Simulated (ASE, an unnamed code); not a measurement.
**How settings change the result for ScB2(011) slab (81 atoms)**

One fixed geometry of ScB2(011) slab (81 atoms) is solved on a ladder of settings. A setting counts as converged where the r.m.s. difference of forces stays under 1 % of the r.m.s. force.

Calculated with the unnamed code; Kohn-Sham DFT, PBE, PAW (set soft_2), plane waves.

### Step 1. Set-up

The cell holds 81 atoms: 27 Sc and 54 B. Its edges and angles: a = 9.450 Å, b = 14.171 Å, c = 19.031 Å, α = 90.0°, β = 90.0°, γ = 70.5°. It derives from ScB2 (P6/mmm, COD entry). P6/mmm (COD entry) ScB2 (cell 3.15, 3.15, 3.52, 90, 90, 120), (011) slab of 3 repeat layers, 3 x 3 surface cells, 14 Å of vacuum; atoms within 1.94 Å of the bottom held; every coordinate displaced by a Gaussian of 0.09 Å. Vacuum lies along c.

Before any run, some limits are plain. Beside vacuum, support functions can miss their usual error bounds without a warning. The electron count is odd and the run has no spin polarisation.

### Step 2. Plane-wave single point

The first run fixes the reference, at a cutoff of 420 eV.

input.yaml reads:

```yaml
crystal:
  lattice:
    - [9.45, 0.0, 0.0]
    - [4.725, 13.36003, 0.0]
    - [0.0, 0.0, 19.03125]
  atoms:
    - { symbol: Sc, position: [0.97911, 0.33541, 0.38429] }
    - { symbol: B, position: [0.91489, 0.1695, 0.4066] }
    - { symbol: B, position: [0.08147, 0.13603, 0.36871] }
    - { symbol: Sc, position: [0.09784, 0.12673, 0.50068] }
    - { symbol: B, position: [0.00508, 0.30594, 0.52329] }
    - { symbol: B, position: [0.84175, 0.26584, 0.48417] }
    - { symbol: Sc, position: [0.85365, 0.2386, 0.61204] }
    - { symbol: B, position: [0.09147, 0.10278, 0.62693] }
    - { symbol: B, position: [0.96759, 0.0587, 0.60024] }
    - { symbol: Sc, position: [0.31373, 0.31974, 0.38159] }
    - { symbol: B, position: [0.21259, 0.19567, 0.4007] }
    - { symbol: B, position: [0.42324, 0.14234, 0.36748] }
    - { symbol: Sc, position: [0.40763, 0.12103, 0.50765] }
    - { symbol: B, position: [0.32082, 0.29686, 0.51609] }
    - { symbol: B, position: [0.18881, 0.26533, 0.47984] }
    - { symbol: Sc, position: [0.19604, 0.25065, 0.61152] }
    - { symbol: B, position: [0.43963, 0.10435, 0.64109] }
    - { symbol: B, position: [0.29864, 0.04661, 0.58969] }
    - { symbol: Sc, position: [0.9944, 0.67169, 0.3943] }
    - { symbol: B, position: [0.91009, 0.5074, 0.40636] }
    - { symbol: B, position: [0.07095, 0.48488, 0.36475] }
    - { symbol: Sc, position: [0.08663, 0.45938, 0.49734] }
    - { symbol: B, position: [0.98806, 0.63533, 0.51959] }
    - { symbol: B, position: [0.84651, 0.59936, 0.4819] }
    - { symbol: Sc, position: [0.87205, 0.57073, 0.60817] }
    - { symbol: B, position: [0.09577, 0.43741, 0.63502] }
    - { symbol: B, position: [0.95003, 0.38664, 0.59526] }
    - { symbol: Sc, position: [0.66065, 0.32928, 0.38829] }
    - { symbol: B, position: [0.5437, 0.17951, 0.41053] }
    - { symbol: B, position: [0.75538, 0.13389, 0.36954] }
    - { symbol: Sc, position: [0.76666, 0.12001, 0.50361] }
    - { symbol: B, position: [0.66681, 0.29287, 0.52083] }
    - { symbol: B, position: [0.52659, 0.25333, 0.49024] }
    - { symbol: Sc, position: [0.54436, 0.23576, 0.60966] }
    - { symbol: B, position: [0.77901, 0.09842, 0.63799] }
    - { symbol: B, position: [0.61768, 0.04965, 0.60401] }
    - { symbol: Sc, position: [0.32675, 0.66483, 0.38051] }
    - { symbol: B, position: [0.2418, 0.50933, 0.40305] }
    - { symbol: B, position: [0.42477, 0.46838, 0.36909] }
    - { symbol: Sc, position: [0.4239, 0.4504, 0.50632] }
    - { symbol: B, position: [0.33768, 0.64031, 0.50755] }
    - { symbol: B, position: [0.2039, 0.5934, 0.47696] }
    - { symbol: Sc, position: [0.204, 0.57282, 0.61388] }
    - { symbol: B, position: [0.43465, 0.42189, 0.62576] }
    - { symbol: B, position: [0.28893, 0.39075, 0.59139] }
    - { symbol: Sc, position: [0.98814, 0.99897, 0.38178] }
    - { symbol: B, position: [0.90193, 0.8368, 0.40465] }
    - { symbol: B, position: [0.07829, 0.81173, 0.35967] }
    - { symbol: Sc, position: [0.11829, 0.77733, 0.50158] }
    - { symbol: B, position: [0.99404, 0.97378, 0.51863] }
    - { symbol: B, position: [0.8457, 0.94211, 0.48198] }
    - { symbol: Sc, position: [0.85204, 0.91978, 0.61778] }
    - { symbol: B, position: [0.09566, 0.7739, 0.6278] }
    - { symbol: B, position: [0.93676, 0.7209, 0.58828] }
    - { symbol: Sc, position: [0.64618, 0.66935, 0.39167] }
    - { symbol: B, position: [0.55568, 0.51201, 0.40544] }
    - { symbol: B, position: [0.74459, 0.48059, 0.37007] }
    - { symbol: Sc, position: [0.75336, 0.46279, 0.5004] }
    - { symbol: B, position: [0.68908, 0.62613, 0.52303] }
    - { symbol: B, position: [0.50919, 0.5949, 0.48351] }
    - { symbol: Sc, position: [0.53127, 0.5715, 0.61182] }
    - { symbol: B, position: [0.76839, 0.43589, 0.63503] }
    - { symbol: B, position: [0.62941, 0.38249, 0.59546] }
    - { symbol: Sc, position: [0.31101, 0.99337, 0.38729] }
    - { symbol: B, position: [0.22533, 0.8537, 0.40761] }
    - { symbol: B, position: [0.42747, 0.81208, 0.36954] }
    - { symbol: Sc, position: [0.4427, 0.78147, 0.50345] }
    - { symbol: B, position: [0.34286, 0.96787, 0.51617] }
    - { symbol: B, position: [0.17663, 0.93928, 0.47955] }
    - { symbol: Sc, position: [0.1886, 0.91425, 0.61818] }
    - { symbol: B, position: [0.42373, 0.77312, 0.63446] }
    - { symbol: B, position: [0.28272, 0.71375, 0.59389] }
    - { symbol: Sc, position: [0.65385, 0.98944, 0.38496] }
    - { symbol: B, position: [0.55478, 0.84843, 0.40455] }
    - { symbol: B, position: [0.73689, 0.80788, 0.3719] }
    - { symbol: Sc, position: [0.76325, 0.78746, 0.49685] }
    - { symbol: B, position: [0.66909, 0.98066, 0.51617] }
    - { symbol: B, position: [0.52454, 0.93486, 0.47565] }
    - { symbol: Sc, position: [0.53499, 0.90724, 0.60845] }
    - { symbol: B, position: [0.7588, 0.76301, 0.64272] }
    - { symbol: B, position: [0.64485, 0.72075, 0.59325] }
kpoints:
  mp_grid: { grid: [2, 1, 1] }
hamiltonian:
  xc: pbe
scf:
  occupations: { method: fermi_dirac, width: 0.025 }
output:
  forces: true
  populations: true
  dos:
    method: { smearing: { sigma: 0.08 } }
    de: 0.1
    projected: { site_lists: { B: [B], Sc: [Sc] } }
  eigenvalues: true
  write_density: true
  write_potential: true
  volumetric_format: npy
  elf: true
```

Launch:

```bash
dft run input.yaml --threads 4 --pin off --max-ram 8192MiB --backend cpu --events-out ev --progress --plain --runs-dir out
```

Numbers of over 12 decimals in the logs are rounded to 6 here.

Output:

```text
Engine: dft, x86_64-unknown-linux-gnu
Pseudopotentials: kind: paw
Pseudopotential: Sc, paw, valence charge 11, recommended cutoff 420 eV (normal), Sc.paw
Pseudopotential: B, paw, valence charge 3, recommended cutoff 420 eV (normal), B.paw
[... 5 lines on functional and potentials left out ...]
Crystal: 81 atoms, lattice volume = 2402.739 Å³
Basis set: ecut = 420 eV, 47021 PW (Γ), exchange–correlation on 128×192×256 points (8 copies of the dense FFT grid, shifted against one another)
Bands: 311, of which v1, the nominal top of the filled ones, is band 230 counted from 1 (229 counted from 0)
Symmetry: 1 space group operations
Space group: P1 (ITA 1), of the structure as read, at distance tolerance 1.3e-4 Å
k-points: 2
[... 5 lines on functional and potentials left out ...]
Initial density: superposition of atomic densities (neutral atoms: chi_scale 0, normalization atom), corrected by the library's trained network
Initial wavefunctions: pseudopotential atomic-orbital guess
Functional: x = pbe(κ = 0.804, μ = 0.219515), c = pbe(β = 0.066725)
SCF iter   1: F=—  HF=-66101.029703 eV  |F-HF|=—  |Δ(HF+E_count)|=         —  Δρ=4.08e-3  dr2=1.01e0  ethr=1.77e-3  ⟨swp⟩=5.0  Hψ=2403  notcnv=0  defer=112
preconditioner: auto → LDOS  [metal: Δε(μ)=0.043 eV  Ē_g=6.430 eV  σ=0.025 eV  W_gap=0.41  n_scr=354 (ndim 8)  ℏωp=11.8 eV  f_vac=0.556  D(μ)=31.77/eV (n_scr^D=152)  β→1.0]
SCF iter   2: F=—  HF=-66101.049405 eV  |F-HF|=—  |Δ(HF+E_count)|=   1.97e-2  Δρ=1.73e-3  dr2=1.69e-1  ethr=2.20e-4  ⟨swp⟩=2.0  Hψ=982  notcnv=0  defer=128
SCF iter   3: F=—  HF=-66101.040179 eV  |F-HF|=—  |Δ(HF+E_count)|=   9.23e-3  Δρ=6.05e-4  dr2=2.61e-2  ethr=3.69e-5  ⟨swp⟩=2.0  Hψ=760  notcnv=0  defer=128
SCF iter   4: F=—  HF=-66101.038866 eV  |F-HF|=—  |Δ(HF+E_count)|=   1.31e-3  Δρ=1.99e-4  dr2=2.63e-3  ethr=5.68e-6  ⟨swp⟩=2.0  Hψ=763  notcnv=0  defer=128
SCF iter   5: F=—  HF=-66101.038933 eV  |F-HF|=—  |Δ(HF+E_count)|=   6.72e-5  Δρ=9.33e-5  dr2=5.41e-4  ethr=5.72e-7  ⟨swp⟩=2.0  Hψ=693  notcnv=0  defer=128
SCF iter   6: F=—  HF=-66101.038909 eV  |F-HF|=—  |Δ(HF+E_count)|=   2.41e-5  Δρ=4.44e-5  dr2=1.14e-4  ethr=1.18e-7  ⟨swp⟩=2.0  Hψ=690  notcnv=0  defer=128
SCF iter   7: F=—  HF=-66101.038907 eV  |F-HF|=—  |Δ(HF+E_count)|=   1.49e-6  Δρ=1.95e-5  dr2=2.04e-5  ethr=2.48e-8  ⟨swp⟩=2.0  Hψ=726  notcnv=0  defer=128
SCF iter   8: F=—  HF=-66101.039157 eV  |F-HF|=—  |Δ(HF+E_count)|=   2.50e-4  Δρ=8.06e-6  dr2=3.77e-6  ethr=4.45e-9  ⟨swp⟩=2.0  Hψ=840  notcnv=0  defer=128
SCF iter   9: F=—  HF=-66101.039158 eV  |F-HF|=—  |Δ(HF+E_count)|=   9.79e-7  Δρ=2.97e-6  dr2=5.01e-7  ethr=8.22e-10  ⟨swp⟩=2.0  Hψ=721  notcnv=0  defer=128
SCF iter  10: F=—  HF=-66101.039158 eV  |F-HF|=—  |Δ(HF+E_count)|=   2.91e-7  Δρ=1.43e-6  dr2=1.24e-7  ethr=2.18e-11  ⟨swp⟩=70.5  Hψ=6600  notcnv=0
SCF iter  11: F=-66101.039158 eV  HF=-66101.039158 eV  |F-HF|=1.28e-8  |Δ(HF+E_count)|=   2.77e-8  Δρ=6.93e-7  dr2=2.73e-8  ethr=2.18e-11  ⟨swp⟩=9.5  Hψ=3682  notcnv=0
SCF 1 converged in 11 iterations: F = -66101.039158 eV  dr2 = 2.73e-8
  greatest PAW one-centre occupation: 0.998 electrons in one spin orbital (limit 2), on the Sc atom at site 24 (counted from 0), in its partial waves of l = 0
WARN: The output density's exchange-correlation potential varies sharply where the density is thin. Do not read a vacuum level from v_tot or v_xc, or from such a field of the output density. On a cell that repeats whose density bears no net charge and no dipole along the vacuum's axis use v_es (v_loc + v_h of the components); [...]
SCF converged after 11 iterations
Free energy (F): -66101.039158 eV
Harris-Foulkes:  -66101.039158 eV  (|F-HF|=1.28e-8)
Internal energy: -66100.963646 eV  (E = F + TS)
E sigma→0 (E₀):  -66101.001402 eV
Entropy (-TS):   -0.075512 eV (-0.932 meV/atom)
Fermi energy:    1.323883 eV
--- Per-component energies (eV) ---
  E_band       = -7417.534031
  E_kinetic    = 9640.620491
  E_local      = -234387.818435  (includes V_loc(G=0)·N_el)
  E_nonlocal   = 2840.855299
  E_hartree    = 111653.867086
  E_xc         = -4553.443981
  E_vxc        = -5549.660733  (∫ρ·V_xc dr)
  E_paw        = -30036.044897  (= ΣΔE_a)
  E_vpaw       = -3269.259562  (= ΣTr[D̂ρ^β])
  E_aug_tail   = 0.000126  (compensation charges beyond the density's cutoff)
  E_ewald      = 78741.000664
  E_smearing   = -0.075512  (= −TS)
  E_closure    = 0.000000  (closes the sum)
  Σ components = -66101.039158   (vs F -66101.039158, Δ=0.00e0)
--- Forces (eV/Å), atoms counted from 1 ---
  atom   1  Sc    -0.34534865    -0.78429265    -0.16501118
  atom   2  B     -2.70332498     1.63906444    -0.52664331
  atom   3  B      1.27771914     0.82706671     1.52227926
  atom   4  Sc    -1.17519084    -1.04910343    -0.08295451
  atom   5  B     -1.39532342     0.07530702    -0.97494838
  atom   6  B      2.06102484    -0.13026167    -0.74602869
  atom   7  Sc     1.76527236     0.97915130     1.25423272
  atom   8  B      2.98422202    -0.33827667    -1.01365449
  atom   9  B     -2.84483666    -0.53731118    -0.27095347
  atom  10  Sc     1.31781437     1.66981623    -0.00562869
  atom  11  B      0.21103625    -2.75616327    -1.06976942
  atom  12  B     -1.91289205    -0.36168404     1.77686779
  atom  13  Sc     2.33265571    -0.91937611    -1.47102848
  atom  14  B      3.11378256     1.67722629     1.09984876
[...]
atom  80  B      1.14788410     0.09261376    -2.86799021
  atom  81  B     -1.90772619     0.01935805     0.72296768
  max |Σ_I F_I| component: 3.95e-5 eV/Å
--- Band table (eV) ---
  k-point 0: bands = ["-47.7429", "-47.6741", "-47.6510", "-47.6338", [... 295 levels ...], "5.0052", "5.0358", "5.0739", "5.1060", "5.1404", "5.1473", "5.1616", "5.2111", "5.2305", "5.2554", "5.2689", "5.3309"]
  k-point 1: bands = ["-47.7429", "-47.6735", "-47.6510", "-47.6347", [... 295 levels ...], "5.0190", "5.0760", "5.0973", "5.1297", "5.1746", "5.2254", "5.2613", "5.2764", "5.3038", "5.3427", "5.3798", "5.3976"]
--- Löwdin populations: 81 sites ---
  site symbol       q [e]
     0     Sc     10.0314
     1      B      3.4561
     2      B      3.4446
[...]
80      B      3.4414
  spilling = 0.002626 (of n_electrons = 459.000000)
```

Wall time 44 s (4 threads of Intel Xeon 6975P-C (Granite Rapids), shared host); peak memory 5.3 GiB.

In the SCF lines HF is the Harris–Foulkes energy and dr2 the Hartree energy of the density residual, in eV; the loop may stop once dr2 is under the threshold and the program's other checks hold. Hψ counts applications of the Hamiltonian.

The program notes that it cut back its work space to fit the memory limit and the exchange-correlation potential is rough where the density is thin.

The run gave:

```
free energy                             : -66101.0392 eV
free energy per atom                    : -816.0622 eV/atom
SCF cycles                              : 11
r.m.s. force component                  : 1.309 eV/Å
longest force                           : 4.487 eV/Å
Fermi energy                            : 1.324 eV
levels partly filled by over 2 per cent : 6
spilling of the projection              : 0.002626
```

The r.m.s. force component of 1.3 eV/Å sets the scale for the differences below.

### Step 3. Isolated slab (cell lengthened by the program)

Periodic images along the normal couple through the vacuum; this run cuts them off.

input.yaml, the sections that differ from step 2:

```yaml
crystal:
  lattice:
    - [9.45, 0.0, 0.0]
    - [4.725, 13.36003, 0.0]
    - [0.0, 0.0, 19.03125]
  atoms:
    [... the 81 atom lines of step 2 ...]
  periodic: [true, true, false]
output:
  forces: true
  populations: true
  dos:
    method: { smearing: { sigma: 0.15 } }
    de: 0.1
    projected: { site_lists: { B: [B], Sc: [Sc] } }
  eigenvalues: true
  write_density: true
  write_potential: true
  volumetric_format: npy
# kpoints, hamiltonian, scf: as in step 2
```

Output:

```text
Warning: crystal.periodic: the lattice vector that does not repeat stood 0.000° off the slab's normal, 19.031 Å along it as the deck builds it. The run solves the slab on a vector along the normal, 34.574 Å long, with every atom where it was (on the deck's vector they left 13.64 Å outside them, and the widest stretch free of ions among them is 1.24 Å). [...]
crystal.periodic: the lattice vector that does not repeat stood 0.000° off the slab's normal, 19.031 Å along it as the deck builds it. The run solves the slab on a vector along the normal, 34.574 Å long, with every atom where it was (on the deck's vector they left 13.64 Å outside them, [...]
[...]
Crystal: 81 atoms, lattice volume = 4364.995 Å³
Basis set: ecut = 420 eV, 85389 PW (Γ), exchange–correlation on 128×192×480 points (8 copies of the dense FFT grid, shifted against one another)
Bands: 311, of which v1, the nominal top of the filled ones, is band 230 counted from 1 (229 counted from 0)
Symmetry: 1 space group operations
[...]
k-points: 2
[...]
SCF iter   1: F=—  HF=-66101.074215 eV  |F-HF|=—  |Δ(HF+E_count)|=         —  Δρ=3.00e-3  dr2=7.86e-1  ethr=1.77e-3  ⟨swp⟩=9.0  Hψ=3218  notcnv=0  defer=114
[...]
SCF iter  10: F=—  HF=-66101.037870 eV  |F-HF|=—  |Δ(HF+E_count)|=   6.87e-7  Δρ=1.02e-6  dr2=1.00e-7  ethr=2.18e-11  ⟨swp⟩=89.0  Hψ=9110  notcnv=0
SCF iter  11: F=-66101.037871 eV  HF=-66101.037870 eV  |F-HF|=9.48e-8  |Δ(HF+E_count)|=   1.88e-7  Δρ=4.79e-7  dr2=2.47e-8  ethr=2.18e-11  ⟨swp⟩=13.0  Hψ=4527  notcnv=0
SCF 1 converged in 11 iterations: F = -66101.037871 eV  dr2 = 2.47e-8
[...]
SCF converged after 11 iterations
the last check of whether an eigenvalue changes by more than its tolerance under the output density was not made (no_room)
Free energy (F): -66101.037871 eV
[...]
Internal energy: -66100.962364 eV  (E = F + TS)
E sigma→0 (E₀):  -66101.000117 eV
Entropy (-TS):   -0.075507 eV (-0.932 meV/atom)
Fermi energy:    -4.420793 eV
[...]
Σ components = -66101.037871   (vs F -66101.037871, Δ=0.00e0)
--- Forces (eV/Å), atoms counted from 1 ---
  atom   1  Sc    -0.34529484    -0.78270123    -0.16333534
  atom   2  B     -2.70293433     1.63968711    -0.52493396
  atom   3  B      1.27760294     0.82608785     1.51944391
  atom   4  Sc    -1.17522351    -1.04864955    -0.08305966
[...]
atom  81  B     -1.90766756     0.01940423     0.72316204
  max |Σ_I F_I| component: 8.29e-5 eV/Å
--- Band table (eV) ---
[...]
° read free of the cell's end (the report's vacuum.weakly_bound_levels)
--- Löwdin populations: 81 sites ---
  site symbol       q [e]
     0     Sc     10.0321
     1      B      3.4560
     2      B      3.4454
[...]
80      B      3.4415
  spilling = 0.002626 (of n_electrons = 459.000000)
```

The job ended after 1.7 min (4 threads; peak memory 7.4 GiB; 6.5 min of CPU time).

The program notes that it cut back its work space to fit the memory limit and it set the height of the cell itself.

Forces differ from the reference by 1.2 meV/Å r.m.s., 0.095 % of their size. It took 1.7 min and 11 cycles; the reference's time can't be set against it, since the two runs asked for unlike analyses.

Numbers from this run:

* free energy: -66101.0379 eV
* free energy per atom: -816.0622 eV/atom
* SCF cycles: 11
* r.m.s. force component: 1.309 eV/Å
* longest force: 4.487 eV/Å
* Fermi energy: -4.421 eV
* levels partly filled by over 2 per cent: 6
* potential 4.5 Å over the upper face: 4.526 eV
* potential 4.5 Å under the lower face: 4.315 eV
* spilling of the projection: 0.002626

Length of the force by element and coordination:

```csv
element,coordination,atoms,mean length of the force (eV/Å),spread,least,most
B,all,54,2.32,0.745,0.908,4.49
B,5,1,2.34,0,2.34,2.34
B,6,17,2.53,0.573,1.30,3.35
B,7,1,2.04,0,2.04,2.04
B,8,19,2.30,0.625,1.36,3.29
B,9,16,2.15,0.988,0.908,4.49
Sc,all,27,1.72,0.742,0.454,3.01
Sc,9,18,1.65,0.697,0.661,3.01
Sc,12,9,1.87,0.803,0.454,3.01
```

Löwdin charges by element and coordination (they lack the spilled electrons, 0.015 e an atom on average):

```csv
element,coordination,atoms,mean charge (e),spread,least,most
B,all,54,-0.440,0.0229,-0.482,-0.383
B,5,1,-0.434,0,-0.434,-0.434
B,6,17,-0.419,0.0178,-0.446,-0.383
B,7,1,-0.442,0,-0.442,-0.442
B,8,19,-0.459,0.0167,-0.482,-0.412
B,9,16,-0.439,0.0145,-0.465,-0.413
Sc,all,27,0.924,0.0473,0.842,0.986
Sc,9,18,0.952,0.03,0.882,0.986
Sc,12,9,0.868,0.0142,0.842,0.891
```

Density of states as counts of states in windows of 1 eV (from the Fermi level), total and the larger projections:

```csv
from (eV),to (eV),total,B p,Sc d,B s,Sc s
-18,-12,0.0,0.0,0.0,0.0,0.0
-12,-11,1.1,0.1,0.0,0.6,0.4
-11,-10,8.5,1.4,0.3,4.9,1.7
-10,-9,14.2,3.6,1.0,7.8,1.4
-9,-8,18.5,5.8,2.3,9.4,0.7
-8,-7,10.0,3.9,1.3,4.3,0.3
-7,-6,12.8,6.4,1.5,4.3,0.2
-6,-5,16.2,9.0,2.1,4.6,0.4
-5,-4,16.0,10.5,2.0,2.3,1.0
-4,-3,30.5,21.9,4.3,2.7,1.0
-3,-2,34.6,25.8,6.1,1.1,1.0
-2,-1,40.7,25.9,12.2,1.3,0.6
-1,0,41.1,21.5,15.7,2.0,1.3
0,1,30.4,11.4,16.7,1.0,0.8
1,2,26.8,6.6,18.0,0.5,1.1
2,3,43.5,6.7,33.0,0.7,1.9
```

The stored curve holds about 244 of the 459 electrons; the rest, give or take the few that broadening carries across the Fermi level, lie in deeper levels below its range.

The levels nearest the highest filled one (over half full), pooled over k-points and spins:

```csv
level less the highest filled one (eV),occupation
-0.180,2.00
-0.154,2.00
-0.0942,1.98
-0.0407,1.82
-0.0226,1.66
0,1.33
0.0417,0.544
0.0495,0.429
0.0701,0.214
0.130,0.022
0.156,0.008
0.201,0.001
```

Planar average of the electrostatic potential energy along the normal, with the Fermi level as zero, after a running mean with a triangular window 4 Å wide at its base:

```csv
height (Å),potential energy (eV)
0.0,4.32
1.0,4.32
2.0,4.31
2.9,4.31
3.9,4.23
4.9,3.41
5.9,-0.42
6.9,-5.58
7.9,-8.02
8.8,-8.24
9.8,-8.40
10.8,-8.35
11.8,-6.69
12.8,-1.89
13.8,2.82
14.7,4.28
15.7,4.51
16.7,4.52
17.7,4.53
18.7,4.53
19.7,4.53
20.6,4.53
21.6,4.53
22.6,4.53
23.6,4.53
24.6,4.52
25.6,4.50
26.5,4.45
27.5,4.37
28.5,4.32
29.5,4.32
30.5,4.32
31.5,4.32
32.4,4.32
33.4,4.32
34.4,4.32
```

[end of part 1 of 2]

[Logs are printed without paths, hosts, clocks, repeated set-up lines and the standing remarks that a program may print on its own settings, such as how far it seeks lower states.]

[Hosts, paths, dates, database ids (printed as entryN), source tags and the programs' standing remarks are cut or masked in the printed files.]
